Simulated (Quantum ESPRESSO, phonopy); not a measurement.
# BeS (F-43m): a volume series of phonon spectra, part 9 of 9

Which modes of BeS drive its thermal expansion?

What experiment has found for this phase:
- heat capacity C_P per formula unit 34.2 J/mol/K and bulk modulus 105 GPa near room temperature (given in “High-Throughput Prediction of Finite-Temperature Properties using the Quasi-Harmonic Approximation”, 2016, arXiv:1603.06924)

Quantum ESPRESSO 7.5; DFT PBE+D3(BJ), scalar-relativistic, plane waves, GBRV ultrasoft pseudopotentials.

So far. Step 35 (Phonons, V/V0 1.05): No mode is imaginary beyond numerical noise along the path. The highest zone-centre mode (no LO–TO term) moved by -6.9 % for a volume change of +5.0 %. Step 35 (Phonons, V/V0 1.05): The time given is that of the 2 pw.x runs on displaced cells behind this step.

The database entry behind the starting cell differs from later determinations by our own check (0.1 to 0.3 % short, probably kX units), so it need not match the best structure at ambient conditions.

### 36. Mode Grüneisen parameters (continued)

Volume series, by row:

| V/V0 | V (Å³/atom) | pressure (GPa) | E - E0 (meV/atom) | gap (eV) | zero-point energy (meV/atom) | lowest on the path (cm⁻¹) | highest at Gamma without the LO-TO term (cm⁻¹) |
| --- | --- | --- | --- | --- | --- | --- | --- |
| 0.97 | 13.55 | 3.221 | 4.176 | 2.993 | 80.36 | 0 | 615.5 |
| 0.985 | 13.76 | 1.55 | 1.029 | 3.031 | 78.98 | 0 | 602.3 |
| 1 | 13.97 | -0.007 | 0 | 3.066 | 77.62 | 0 | 589.4 |
| 1.015 | 14.18 | -1.455 | 0.932 | 3.101 | 76.3 | 0 | 576.8 |
| 1.03 | 14.39 | -2.803 | 3.694 | 3.133 | 75 | 0 | 564.6 |
| 1.05 | 14.67 | -4.457 | 10 | 3.174 | 73.31 | 0 | 548.7 |

The optical frequency at Gamma without the LO-TO term, mode 4 by V/V0:

| V/V0 | optical frequency at Gamma without the LO-TO term, mode 4 (cm⁻¹) |
| --- | --- |
| 0.9700 | 616 |
| 0.9850 | 602 |
| 1.0000 | 589 |
| 1.0150 | 577 |
| 1.0300 | 565 |
| 1.0500 | 549 |

Grüneisen at points, by row:

| point | branch | frequency (cm⁻¹) | mode Grüneisen parameter |
| --- | --- | --- | --- |
| Γ | 4 | 589.4 | 1.44 |
| Γ | 6 | 681.9 | 0.97 |
| X | 1 | 231.8 | -0.27 |
| X | 3 | 383.6 | 1.05 |
| X | 4 | 537.9 | 1.89 |
| X | 6 | 674.6 | 0.98 |
| U | 1 | 214.7 | -0.26 |
| U | 2 | 292.6 | 0.1 |
| U | 3 | 357.9 | 1.09 |
| U | 4 | 549.5 | 1.79 |
| U | 5 | 561.1 | 1.6 |
| U | 6 | 637.2 | 1.19 |
| K | 1 | 214.7 | -0.26 |
| K | 2 | 292.6 | 0.1 |
| K | 3 | 357.9 | 1.09 |
| K | 4 | 549.5 | 1.79 |
| K | 5 | 561.1 | 1.6 |
| K | 6 | 637.2 | 1.19 |
| L | 1 | 163.2 | -0.26 |
| L | 3 | 381.1 | 0.92 |
| L | 4 | 571.3 | 1.62 |
| L | 6 | 629.6 | 1.13 |
| W | 1 | 265.9 | 0.08 |
| W | 2 | 269.2 | -0.02 |
| W | 3 | 351.2 | 1.13 |
| W | 4 | 543.9 | 1.86 |
| W | 5 | 587.9 | 1.24 |
| W | 6 | 614.4 | 1.44 |

### 37. Free-energy fit

Numbers from this step:

| Property | Result |
| --- | --- |
| volume expansion coefficient at 300 K | 16.34 1e-6/K |
| isothermal bulk modulus at 300 K | 96.21 GPa |
| C_P at 300 K | 17.91 J/mol-atom/K |
| Grüneisen parameter at 300 K | 0.75 |

The energy (each curve on its own zero) by volume; values in meV/atom:

| volume (Å³/atom) | static | F at 0 K | F at 300 K | F at 900 K |
| --- | --- | --- | --- | --- |
| 13.554 | 4.18 | 7.61 | 8.17 | 12.5 |
| 13.764 | 1.03 | 3.08 | 3.44 | 6.15 |
| 13.973 | 0 | 0.69 | 0.84 | 1.85 |
| 14.183 | 0.93 | 0.3 | 0.22 | -0.51 |
| 14.393 | 3.69 | 1.77 | 1.44 | -1.04 |
| 14.672 | 10 | 6.39 | 5.71 | 0.85 |

Phonopy-qha, vinet fit of F(V) at each temperature; no electronic free energy. Qha vinet, by row:

| T (K) | fitted volume (Å³/atom) | alpha_V (1e-6/K) | B_T (GPa) | C_P (J/mol-atom/K) | Grueneisen |
| --- | --- | --- | --- | --- | --- |
| 100 | 14.12 | 1.45 | 97.58 | 5.505 | 0.2165 |
| 150 | 14.12 | 5 | 97.4 | 9.587 | 0.4314 |
| 200 | 14.13 | 9.36 | 97.08 | 13.1 | 0.5901 |
| 250 | 14.14 | 13.25 | 96.68 | 15.86 | 0.6889 |
| 300 | 14.15 | 16.34 | 96.21 | 17.91 | 0.7501 |
| 350 | 14.16 | 18.71 | 95.71 | 19.44 | 0.7898 |
| 400 | 14.17 | 20.55 | 95.19 | 20.58 | 0.8168 |
| 450 | 14.19 | 21.98 | 94.66 | 21.44 | 0.8362 |
| 500 | 14.2 | 23.13 | 94.11 | 22.11 | 0.8506 |
| 550 | 14.22 | 24.06 | 93.56 | 22.63 | 0.8618 |
| 600 | 14.24 | 24.85 | 93 | 23.06 | 0.8708 |
| 650 | 14.26 | 25.52 | 92.45 | 23.4 | 0.8782 |
| 700 | 14.28 | 26.1 | 91.88 | 23.69 | 0.8844 |
| 750 | 14.29 | 26.62 | 91.32 | 23.94 | 0.8899 |
| 800 | 14.31 | 27.09 | 90.75 | 24.15 | 0.8946 |
| 850 | 14.33 | 27.51 | 90.19 | 24.33 | 0.8989 |

The volume expansion coefficient, phonopy-qha, Vinet by temperature:

temperature (K), volume expansion coefficient, phonopy-qha, Vinet (1e-6/K) and a bar:
```
       75        0.5 
      100        1.4 #
      125        3.0 ###
      150        5.0 #####
      175        7.2 #######
      225       11.4 ############
      250       13.2 ##############
      275       14.9 ################
      300       16.3 #################
      325       17.6 ###################
      350       18.7 ####################
      375       19.7 #####################
      400       20.6 ######################
      425       21.3 #######################
      450       22.0 ########################
      500       23.1 #########################
      525       23.6 #########################
      550       24.1 ##########################
      575       24.5 ##########################
      600       24.9 ###########################
      625       25.2 ###########################
      650       25.5 ############################
      675       25.8 ############################
      700       26.1 ############################
      725       26.4 #############################
      775       26.9 #############################
      800       27.1 #############################
      825       27.3 ##############################
      850       27.5 ##############################
      875       27.7 ##############################
```

The fit gives a volume expansion of 16.3 × 10⁻⁶/K at 300 K.

### 38. What came out

```
volume expansion coefficient at 300 K  : 16.34 1e-6/K
isothermal bulk modulus at 300 K       : 96.21 GPa
C_P at 300 K                           : 17.91 J/mol-atom/K
Grüneisen parameter at 300 K           : 0.75
mean mode Grüneisen parameter at 300 K : 0.727
```

What this shows: Near room temperature BeS expands by 16.3 × 10⁻⁶/K in volume by PBE+D3(BJ), with C_P = 17.9 J/(mol K) per mole of atoms and B_T = 96.2 GPa. The q-mesh is coarse, and the expansion can converge slowly with it. C_P at room temperature is 72 % of the classical 3R an atom, so the stiffest modes are still partly frozen out. A measured bulk modulus near room temperature is 105 GPa (arXiv:1603.06924); the calculated 96.2 GPa differs by -8 %. The table does not say whether its value is isothermal or adiabatic. A measured heat capacity per formula unit near room temperature is 34.2 J/mol/K (arXiv:1603.06924); the calculated 35.8 J/mol/K differs by +5 %. The heat-capacity-weighted Grüneisen parameter goes from -0.02 at 50 K to 0.86 at 800 K; 20 % of the modes stiffen on expansion. Weighting γ by the density of states and each mode's heat capacity at 300 K, the lowest third of the frequency range (cuts at 230 and 460 cm⁻¹) pulls the cell inward, while the rest pushes it outward. Among the labelled points γ is largest for branch 4 at X (538 cm⁻¹, 1.9) and most negative for branch 1 at X (232 cm⁻¹, -0.27). The supercell is small: only its own wavevectors are exact, and branches between them are interpolated and can be misplaced.

Measured cost of this study's runs, whether or not they are used above (PBE+D3(BJ), BeS, cutoff 45 Ry), on shared hosts:

| program | run | atoms | k-mesh | supercell | hardware | runs | wall time |
| --- | --- | --- | --- | --- | --- | --- | --- |
| Quantum ESPRESSO's pw.x | SCF | 2 | 6×6×6 | – | 8 MPI ranks of Arm Neoverse V1 | 1 | 1.7 s |
| Quantum ESPRESSO's pw.x | cell relaxation | 2 | 8×8×8 | – | 8 MPI ranks of Arm Neoverse V1 | 1 | 6.6 s |
| Quantum ESPRESSO's pw.x | SCF | 2 | 8×8×8 | – | 8 MPI ranks of Arm Neoverse V1 | 6 | 2.3 to 2.4 s each |
| Quantum ESPRESSO's ph.x | phonons by linear response | 2 | 8×8×8 | – | 8 MPI ranks of Arm Neoverse V1 | 6 | 23 to 25 s each |
| Quantum ESPRESSO's pw.x | SCF | 16 in the unit cell | 3×3×3 | 2×2×2 | 4 MPI ranks of Arm Neoverse V1 | 7 | 57 to 67 s each |
| Quantum ESPRESSO's d3hess.x | Hessian of the dispersion term | 2 | 8×8×8 | – | 1 thread of Arm Neoverse V1 | 3 | 2.1 to 2.3 s each |

Each time is that of one step. Some steps read the files of earlier runs, which need not all be listed here.

[Logs are printed without paths, hosts, clocks, repeated set-up lines and the standing remarks that a program may print on its own settings, such as how far it seeks lower states.]

[Hosts, paths, dates, database ids (printed as entryN), source tags and the programs' standing remarks are cut or masked in the printed files.]

[A step with changed settings may run another functional than the one named; its input shows which.]

[Of the runs on displaced cells, only some may be shown.]
